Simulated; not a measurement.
## 2H-MoSe2 monolayer in a perpendicular field

Aim: how the 2H-MoSe2 monolayer screens a field along its normal, and what the field does to its bands. A positive field points along +c.

Main program and level: unnamed code; plane-wave DFT, r2SCAN-D4, built-in PAW, in the first sound run; inputs show where later runs differ.

**Measured values to reproduce.**

“Electronic gap characterization at mesoscopic scale via scanning probe microscopy under ambient conditions” (2022, pmc:9359982) reports for MoSe2, by localized electric force microscopy (exfoliated monolayer on ITO glass, 300 K): band gap (electronic (quasiparticle) gap, monolayer) 2.22 ± 0.02 eV [monolayer on conducting ITO in ambient air; gap reduced by substrate screening].

Report form: the programs' logs are mostly left out.

## (1) The starting structure

The cell holds 3 atoms: 2 Se and 1 Mo. Cell: a = 3.320 Å, b = 3.320 Å, c = 21.531 Å, α = 90.0°, β = 90.0°, γ = 120.0°. Vacuum lies along c.

## (2) Relaxation

The starting cell is a guess, so the in-plane lattice and the atoms are relaxed first, with the slab cut off from its images along the normal. The program lengthens the vector along the normal by itself, so c and the volume that it reports differ from the typed ones.

Input file input.yaml:

```yaml
crystal:
  lattice:
    - [3.32, 0.0, 0.0]
    - [-1.66, 2.8752043406, 0.0]
    - [0.0, 0.0, 21.5310636736]
  atoms:
    - { symbol: Se, position: [0.3333333333, 0.6666666667, 0.4180007145] }
    - { symbol: Mo, position: [0.0, 0.0, 0.5] }
    - { symbol: Se, position: [0.3333333333, 0.6666666667, 0.5819992855] }
  periodic: [true, true, false]
kpoints:
  mp_grid: { grid: [12, 12, 1] }
hamiltonian:
  xc: r2scan
  dispersion: d4
scf:
  occupations: { method: fermi_dirac, width: 0.05 }
  convergence: { dr2_threshold: 1.0e-09 }
relax:
  f_tol: 0.004
  max_steps: 90
  cell: {}
output:
  write_potential: true
  write_density: true
  volumetric_format: npy
```

Command:

```
> dft run input.yaml --threads 4 --pin off --max-ram 6144MiB --backend cpu --events-out ev --progress --plain --runs-dir out
```

The job ended after 94 s (4 threads of AMD EPYC 7R43, shared host; peak memory 1.2 GiB).

Step by step:

| step | energy less that of the first step (eV) | largest force component (eV/Å) | volume (Å³) |
| --- | --- | --- | --- |
| 1 | 0.0000 | 1.6625 | 294.60 |
| 2 | -0.0838 | 1.5084 | 295.79 |
| 3 | -0.1963 | 0.2173 | 295.18 |
| 4 | -0.2003 | 0.0244 | 293.92 |
| 5 | -0.2008 | 0.0605 | 291.76 |
| 6 | -0.2010 | 0.0087 | 292.45 |
| 7 | -0.2010 | 0.0003 | 292.35 |
| 8* | -0.2010 | 0.0004 | 292.35 |

Relaxation steps marked * repeat the geometry before them on a plane-wave basis chosen anew for their cell, so energy and pressure can jump there.

The run keeps the 12 symmetry operations that it works with, so distortions that break them were not tested.

| cell as run | before | after | change |
| --- | --- | --- | --- |
| a (Å) | 3.320 | 3.307 | -0.4 % |
| b (Å) | 3.320 | 3.307 | -0.4 % |

The atoms that moved most (Å, along periodic axes as changes of fractional coordinates times the final cell, across vacuum about the mean position):

| atom | dx | dy | dz | length |
| --- | --- | --- | --- | --- |
| Se1 | 0.000 | 0.000 | 0.110 | 0.110 |
| Se3 | 0.000 | 0.000 | -0.110 | 0.110 |

The relaxed structure:

```xyz
3
Lattice="3.3073 0.0000 0.0000 -1.6537 2.8642 0.0000 0.0000 0.0000 30.8621" Properties=species:S:1:pos:R:3
Se    0.0000    1.9095    9.1099
Mo    0.0000    0.0000   10.7655
Se    0.0000    1.9095   12.4212
```

The lattice constant a goes from 3.320 to 3.307 Å.

## (3) Single point, field 0

A sawtooth potential applies the field, turning back in the middle of the vacuum. With the dipole correction the typed value is the field outside the slab. The induced dipole is small, so the SCF threshold is tight.

The cell differs from the one that the last finished run ended in (c 30.862 → 21.311 Å).

Input file input.yaml:

```yaml
crystal:
  lattice:
    - [3.307309034, 0.0, 0.0]
    - [-1.653654517, 2.8642136416, 0.0]
    - [0.0, 0.0, 21.3112499804]
  atoms:
    - { symbol: Se, position: [0.3333333333, 0.6666666667, 0.4223121595] }
    - { symbol: Mo, position: [0.0, 0.0, 0.5] }
    - { symbol: Se, position: [0.3333333333, 0.6666666667, 0.5776878405] }
kpoints:
  mp_grid: { grid: [18, 18, 1] }
  band_path:
    path: [[0, 0, 0], [0.5, 0, 0], [0.33333333, 0.33333333, 0], [0, 0, 0]]
    npoints: 16
hamiltonian:
  xc: r2scan
  dispersion: d4
scf:
  occupations: { method: fermi_dirac, width: 0.05 }
  convergence: { dr2_threshold: 1.0e-10 }
efield:
  axis: 3
  dipole_correction: true
  ramp_position: 0.97
  ramp_width: 0.06
  amplitude: 0
output:
  dos: { projected: true, e_range: [-6, 5] }
  bader: true
  write_potential: true
  write_density: true
  volumetric_format: npy
  elf: true
```

The job ended after 34 s (4 threads; peak memory 1 GiB).

Numbers from this step:

| Quantity | Value |
| --- | --- |
| dipole along the normal | 2.64e-6 e·Å |
| gap along the path | 1.557 eV |
| smallest direct gap along the path | 1.557 eV |
| ionisation energy, upper face | 5.552 eV |
| electron affinity, upper face | 3.996 eV |
| gap, the smaller of path and mesh | 1.557 eV |

Running mean over a fixed 2.5 Å (it still follows the layers) of the planar mean; the ramp of the sawtooth is left out. Table of electron's electrostatic potential energy less the Fermi level by z:

```csv
z (Å),electron's electrostatic potential energy less the Fermi level (eV)
3.0,4.77
3.5,4.77
4.0,4.77
4.5,4.77
5.0,4.77
5.5,4.76
6.0,4.73
6.5,4.60
7.0,3.96
7.5,2.34
8.0,0.391
8.5,-1.67
9.0,-4.29
9.5,-7.88
10.0,-9.96
10.5,-10.3
11.0,-10.2
11.5,-9.44
12.0,-6.56
12.5,-3.13
13.0,-0.880
13.5,1.14
14.0,3.03
14.5,4.33
15.0,4.67
15.5,4.75
16.0,4.76
16.5,4.77
17.0,4.77
17.5,4.77
18.0,4.77
```

The density of states has structure finer than the step of the table below, so its rows give means over 0.2 eV, whole bins alone (the curve runs from -6 to 2.77 eV). Peaks (eV: height): -5.70: 6.01, -4.79: 9.26, -3.93: 6.29, -2.55: 6.03, -1.53: 4.54, 1.25: 24.2, 1.55: 7.66.

Density of states against energy, zero at the Fermi level of the run, which the smearing sets inside the gap; means over each step:

```csv
energy (eV),density of states (states/eV a cell)
-5.8,4.12
-5.6,2.86
-5.4,0.943
-5.2,0.731
-5.0,0.696
-4.8,4.13
-4.6,4.58
-4.4,1.16
-4.2,1.28
-4.0,4.04
-3.8,3.85
-3.6,2.17
-3.4,1.65
-3.2,1.54
-3.0,2.04
-2.8,3.52
-2.6,4.35
-2.4,2.80
-2.2,2.24
-2.0,2.07
-1.8,2.54
-1.6,2.75
-1.4,2.88
-1.2,2.44
-1.0,1.60
-0.8,0.290
-0.6,0
-0.4,0
-0.2,0
0.0,0
0.2,0
0.4,0
0.6,0
0.8,0.249
1.0,1.41
1.2,7.83
1.4,1.62
1.6,5.18
1.8,3.96
2.0,3.11
2.2,3.38
2.4,2.18
2.6,1.34
```

Projected DOS per atom over height of the atomic layer and energy from the Fermi level. Layers: Se Mo Se from below.

Ten even steps from '_' (0.00 states/eV) to '@' (2.84 states/eV), each cell a mean:
```
..::..
::++::
::%%::
::@@::
..++..
______
______
______
______
__--__
..##..
::::::
::::::
======
::--::
..::..
--==--
::::::
======
......
......
======
```
Columns: height of the atomic layer (Å) from 9 to 12.3; rows upwards: energy from the Fermi level (eV) from -5.96 to 2.77.

The electronic bands at the labelled points (eV, zero at the Fermi level of the run, which the smearing sets inside the gap):

```
  point  band 20  band 21  band 22  band 23  band 24  band 25  band 26  band 27
      Γ    -2.70    -2.06    -2.06    -1.00     2.24     2.24     2.49     2.49
halfway    -3.04    -2.34    -2.19    -1.57     1.24     1.61     2.02     3.08
      M    -3.74    -2.78    -1.57    -1.50     1.23     1.68     3.09     3.50
halfway    -3.92    -3.18    -2.79    -1.06     1.16     1.98     2.54     3.53
      K    -4.37    -3.85    -3.03    -0.78     0.77     2.05     2.51     3.92
halfway    -3.86    -2.63    -1.87    -1.54     1.03     1.57     1.77     3.34
      Γ    -2.70    -2.06    -2.06    -1.00     2.24     2.24     2.49     2.49
```

ELF in the ca plane at fractional y = 0.667, with atoms of Se within 0.2 Å of it. It is the smooth field of the valence electrons, not physical close to the nuclei.

Ten even steps from '0' (0.00) to '9' (0.89), each cell a mean:
```
00000000000000000123431232124332100000000000
00000000000000000012221233112210000000000000
00000000000000013456653222246665320000000000
00000000000000257888886312578888864100000000
00000000000002579997577423676589986310000000
00000000000013689984257523673269997420000000
00000000000003589995367523674379997410000000
00000000000001468998787422687789985200000000
00000000000000135777775222367777642000000000
```
Columns run along c (16.0 Å, from fractional 0.09 to 0.84 of the cell), rows up along a (3.3 Å). Atoms in or near the plane, at fractional coordinates: Se at (0.42, 0.33), Se at (0.58, 0.33).

Valence density in the ca plane at fractional y = 0.667, with atoms of Se within 0.2 Å of it. It is the smooth field of the valence electrons, not physical close to the nuclei.

Ten steps, logarithmic in the rise over the least value, from '0' (0 e/Å³) to '9' (29 e/Å³), each cell a mean:
```
00000000000000000000111222111100000000000000
00000000000000000000111222111000000000000000
00000000000000000011111121111110000000000000
00000000000000000123322111123321000000000000
00000000000000000246752111236752100000000000
00000000000000001259962111248973100000000000
00000000000000000248962111248963100000000000
00000000000000000124532111124532100000000000
00000000000000000012221111112211000000000000
```
Columns run along c (16.0 Å, from fractional 0.09 to 0.84 of the cell), rows up along a (3.3 Å). Atoms in or near the plane, at fractional coordinates: Se at (0.42, 0.33), Se at (0.58, 0.33).

Electrostatic potential energy in the ca plane at fractional y = 0.667, with atoms of Se within 0.2 Å of it. With pseudopotentials it is smooth inside the atoms' cores, unlike the true potential.

Ten even steps from '0' (-19 eV) to '9' (5 eV), each cell a mean:
```
99999999999999999998876312578889999999999999
99999999999999999998886301578899999999999999
99999999999999999987676534676678999999999999
99999999999999999841026666641026899999999999
99999999999999999501202777501202799999999999
99999999999999998314411687403520799999999999
99999999999999998403411687403421799999999999
99999999999999999710004777620004899999999999
99999999999999999874456555664458999999999999
```
Columns run along c (16.0 Å, from fractional 0.09 to 0.84 of the cell; values clipped at the 3rd and 97th percentile), rows up along a (3.3 Å). Atoms in or near the plane, at fractional coordinates: Se at (0.42, 0.33), Se at (0.58, 0.33).

The gap is 1.56 eV, with the valence edge 5.55 eV and the conduction edge 4.00 eV under the upper vacuum level.

## (4) Atoms held, field 0.1 V/Å

input.yaml: that of step 3 with these lines changed.

```diff
@@ -25,6 +25,4 @@
   ramp_width: 0.06
-  amplitude: 0
+  amplitude: 0.1
 output:
-  dos: { projected: true, e_range: [-6, 5] }
-  bader: true
   write_potential: true
@@ -32,2 +30 @@
   volumetric_format: npy
-  elf: true
```

It took 28 s on 4 threads; peak memory 1 GiB.

The dipole is 0.0287 e·Å, and the gap 1.557 eV.

## (5) Atoms held, field -0.1 V/Å

input.yaml: that of step 4 with these lines changed.

```diff
@@ -25,3 +25,3 @@
   ramp_width: 0.06
-  amplitude: 0.1
+  amplitude: -0.1
 output:
```

The job ended after 30 s (4 threads; peak memory 0.98 GiB).

The dipole is -0.0287 e·Å, and the gap 1.557 eV.

## (6) Single point, field 0.5 V/Å

input.yaml: that of step 5 with these lines changed.

```diff
@@ -25,3 +25,3 @@
   ramp_width: 0.06
-  amplitude: -0.1
+  amplitude: 0.5
 output:
```

The job ended after 30 s (4 threads; peak memory 1 GiB).

The dipole is 0.144 e·Å, and the gap 1.557 eV.

## (7) Single point, field -0.3 V/Å

input.yaml: that of step 6 with these lines changed.

```diff
@@ -25,4 +25,6 @@
   ramp_width: 0.06
-  amplitude: 0.5
+  amplitude: -0.3
 output:
+  dos: { projected: true, e_range: [-6, 5] }
+  bader: true
   write_potential: true
@@ -30 +32,2 @@
   volumetric_format: npy
+  elf: true
```

The job ended after 38 s (4 threads; peak memory 1 GiB; 2.4 min of CPU time).

The dipole is -0.0862 e·Å, and the gap 1.557 eV.

## (8) Response, atoms held

This step: plane-wave DFT, r2SCAN-D4, built-in PAW; response to a field along the normal, atoms held.

The dipoles give the slope, and the difference of two potentials shows where the field is screened.

Numbers from this step:

| Quantity | Value |
| --- | --- |
| equivalent conductor thickness p/(ε₀AE) | 5.489 Å |
| distance between the outer atoms | 3.311 Å |

Dipole of the cell against applied field:

```csv
applied field (V/Å),dipole of the cell (e·Å)
-0.300,-0.0862
-0.100,-0.0287
0.000,2.6e-6
0.100,0.0287
0.500,0.144
```

Local field over the applied field, running mean. From the potentials at -0.1 and 0.1 V/Å; running mean over 2.5 Å. Local field over applied field against z:

z (Å), local field over applied field and a bar:
```
      4.5      0.999 ##############################
      5.0      0.996 ##############################
      5.5      0.988 ##############################
      6.0      0.964 #############################
      6.5      0.906 ###########################
      7.0      0.792 ########################
      7.5      0.633 ###################
      8.0      0.458 #############
      8.5      0.285 ########
      9.0      0.149 ####
      9.5      0.077 #
     10.0      0.049 
     10.5      0.035 
     11.0      0.039 
     11.5      0.057 #
     12.0      0.096 ##
     12.5      0.194 #####
     13.0      0.349 ##########
     13.5      0.525 ###############
     14.0      0.696 #####################
     14.5      0.842 #########################
     15.0      0.933 ############################
     15.5      0.976 #############################
     16.0      0.992 ##############################
     16.5      0.997 ##############################
     17.0      0.999 ##############################
```

Electrons, planar mean, per unit field. Table of induced electron density by z:

z (Å), induced electron density (e/Å³ per V/Å) and a bar from the least value:
```
      4.5    0.00001 ###############
      5.0    0.00002 ###############
      5.5    0.00005 ###############
      6.0    0.00016 ################
      6.5    0.00047 #################
      7.0    0.00125 ####################
      7.5    0.00264 ##########################
      8.0    0.00350 ##############################
      8.5    0.00156 ######################
      9.0    0.00090 ###################
      9.5    0.00053 #################
     10.0   -0.00063 ############
     10.5   -0.00019 ##############
     11.0    0.00039 #################
     11.5    0.00037 ################
     12.0   -0.00079 ###########
     12.5   -0.00098 ###########
     13.0   -0.00244 ####
     13.5   -0.00342 
     14.0   -0.00206 ######
     14.5   -0.00088 ###########
     15.0   -0.00032 #############
     15.5   -0.00011 ##############
     16.0   -0.00003 ###############
     16.5   -0.00001 ###############
     17.0    0.00000 ###############
```

The smaller of the gaps on the path and on the k-mesh, counted as 0 under 0.03 eV. The gap stays at 1.56 eV for applied field from -0.3 to 0.5 V/Å.

By hand: between -0.1 and 0.1 V/Å the dipole changes by 0.05747 e·Å, a slope of 0.2873 e·Å²/V. A perfect conductor of thickness t has p = ε₀AEt, so t = 180.95 × 0.2873 / 9.473 = 5.49 Å (e/ε₀ = 180.95 V·Å, A in Å²).

The induced dipole is that of a conductor 5.49 Å thick.

## (9) Relaxing in the field, field 0.1 V/Å

This step: plane-wave DFT, r2SCAN-D4, built-in PAW.

Now the atoms may follow the field. A weak field makes forces of meV/Å to tens of meV/Å, so the force tolerance is set well below the usual one.

input.yaml, the sections that differ from step 7:

```yaml
kpoints:
  mp_grid: { grid: [12, 12, 1] }
efield:
  axis: 3
  dipole_correction: true
  ramp_position: 0.97
  ramp_width: 0.06
  amplitude: 0.1
relax:
  f_tol: 0.001
  max_steps: 60
output:
  write_potential: true
  write_density: true
  volumetric_format: npy
# crystal, hamiltonian, scf: as in step 7
```

It took 33 s on 4 threads; peak memory 0.96 GiB; 2 min of CPU time.

Hardly anything moved in the relaxation; the energy changed by under 0.2 meV an atom.

Numbers from this step:

| Item | Value |
| --- | --- |
| dipole along the normal | 0.02876 e·Å |

The relaxation took 3 steps and lowered the energy by 1.6e-6 eV; the largest force on the free atoms ends at 4.0e-6 eV/Å.

The dipole is 0.0288 e·Å, and the gap on the mesh 1.557 eV.

## (10) Relaxing in the field, field -0.1 V/Å

The opposite sign, again from the field-free geometry; the difference of the two cancels what relaxes without a field.

input.yaml: that of step 9 with these lines changed.

```diff
@@ -22,3 +22,3 @@
   ramp_width: 0.06
-  amplitude: 0.1
+  amplitude: -0.1
 relax:
```

The job ended after 29 s (4 threads; peak memory 0.95 GiB).

No atom moved by 0.005 Å in the relaxation.

This step gave:

* dipole along the normal: -0.02876 e·Å

The relaxation took 3 steps and lowered the energy by 1.6e-6 eV; the largest force on the free atoms ends at 6.0e-6 eV/Å.

The dipole is -0.0288 e·Å, and the gap on the mesh 1.557 eV.

## (11) Response, atoms relaxed

This step: plane-wave DFT, r2SCAN-D4, built-in PAW; response to a field along the normal, atoms relaxed.

The same analysis on the two relaxed runs holds the ionic part too; their mesh is coarser, so small differences from the held value can come from that.

This step gave:

| Property | Result |
| --- | --- |
| equivalent conductor thickness p/(ε₀AE) | 5.494 Å |

The dipole of the cell by applied field:

```
applied field (V/Å)  dipole of the cell (e·Å)
            -0.1000                   -0.0288
             0.1000                    0.0288
```

Local field over the applied field, running mean. From the potentials at -0.1 and 0.1 V/Å; running mean over 2.5 Å. Local field over applied field against z:

| z (Å) | local field over applied field |
| --- | --- |
| 4.13 | 0.999 |
| 4.53 | 0.999 |
| 4.80 | 0.997 |
| 5.19 | 0.994 |
| 5.59 | 0.985 |
| 5.86 | 0.973 |
| 6.26 | 0.941 |
| 6.66 | 0.879 |
| 6.93 | 0.818 |
| 7.33 | 0.692 |
| 7.59 | 0.600 |
| 7.99 | 0.456 |
| 8.39 | 0.305 |
| 8.66 | 0.210 |
| 9.06 | 0.116 |
| 9.46 | 0.0770 |
| 9.72 | 0.0754 |
| 10.12 | 0.0703 |
| 10.52 | 0.0498 |
| 10.79 | 0.0498 |
| 11.19 | 0.0703 |
| 11.59 | 0.0755 |
| 11.85 | 0.0771 |
| 12.25 | 0.116 |
| 12.65 | 0.210 |
| 12.92 | 0.305 |
| 13.32 | 0.456 |
| 13.72 | 0.600 |
| 13.99 | 0.692 |
| 14.39 | 0.818 |
| 14.65 | 0.879 |
| 15.05 | 0.941 |
| 15.45 | 0.973 |
| 15.72 | 0.985 |
| 16.12 | 0.994 |
| 16.52 | 0.997 |
| 16.78 | 0.999 |
| 17.18 | 0.999 |

Electrons, planar mean, per unit field. Induced electron density against z:

```csv
z (Å),induced electron density (e/Å³ per V/Å)
4.13,2.1e-6
4.53,5.5e-6
4.80,1.0e-5
5.19,2.6e-5
5.59,6.5e-5
5.86,1.2e-4
6.26,2.8e-4
6.66,6.5e-4
6.93,0.00107
7.33,0.00205
7.59,0.00280
7.99,0.00316
8.39,7.6e-4
8.66,-0.00296
9.06,0.00292
9.46,0.00389
9.72,0.00186
10.12,0.00339
10.52,0.00126
10.79,-0.00126
11.19,-0.00339
11.59,-0.00186
11.85,-0.00389
12.25,-0.00292
12.65,0.00296
12.92,-7.6e-4
13.32,-0.00316
13.72,-0.00280
13.99,-0.00205
14.39,-0.00107
14.65,-6.5e-4
15.05,-2.8e-4
15.45,-1.2e-4
15.72,-6.5e-5
16.12,-2.6e-5
16.52,-1.0e-5
16.78,-5.5e-6
17.18,-2.1e-6
```

The induced dipole is that of a conductor 5.49 Å thick.

## (12) Same geometry, cutoff 420 eV, functional LDA

This step: plane-wave DFT, LDA, built-in PAW.

The geometry is kept and the functional is LDA; other changes against the main runs: SCF threshold 1.0e-10 → 1.0e-09 eV, cutoff 500 → 420, k-mesh 18×18×1 → 6×6×1 and no dispersion term, which doesn't act on the electrons.

input.yaml, the sections that differ from step 10:

```yaml
kpoints:
  mp_grid: { grid: [6, 6, 1] }
hamiltonian:
  xc: lda
scf:
  occupations: { method: fermi_dirac, width: 0.05 }
  convergence: { dr2_threshold: 1.0e-09 }
efield:
  axis: 3
  dipole_correction: true
  ramp_position: 0.97
  ramp_width: 0.06
  amplitude: 0.1
# crystal, output: as in step 10
# relax: removed
```

Wall time 1.7 s (4 threads); peak memory 0.49 GiB; 5.8 s of CPU time.

This step gave:

```
dipole along the normal : 0.02906 e·Å
```

The dipole is 0.0291 e·Å.

## (13) Same geometry, cutoff 420 eV, functional LDA (run 2)

The same run in the opposite field.

input.yaml: that of step 12 with these lines changed.

```diff
@@ -21,3 +21,3 @@
   ramp_width: 0.06
-  amplitude: 0.1
+  amplitude: -0.1
 output:
```

It took 2.5 s on 4 threads; peak memory 0.48 GiB.

The dipole is -0.0291 e·Å.

[end of part 1 of 2]

[Logs are printed without paths, hosts, clocks, repeated set-up lines and the standing remarks that a program may print on its own settings, such as how far it seeks lower states.]

[Hosts, paths, dates, database ids (printed as entryN), source tags and the programs' standing remarks are cut or masked in the printed files.]

[Maps of the electrostatic potential energy from the program leave out the sawtooth potential of an applied field or a dipole correction, so their vacuum need not be flat; planar profiles and work functions include it.]
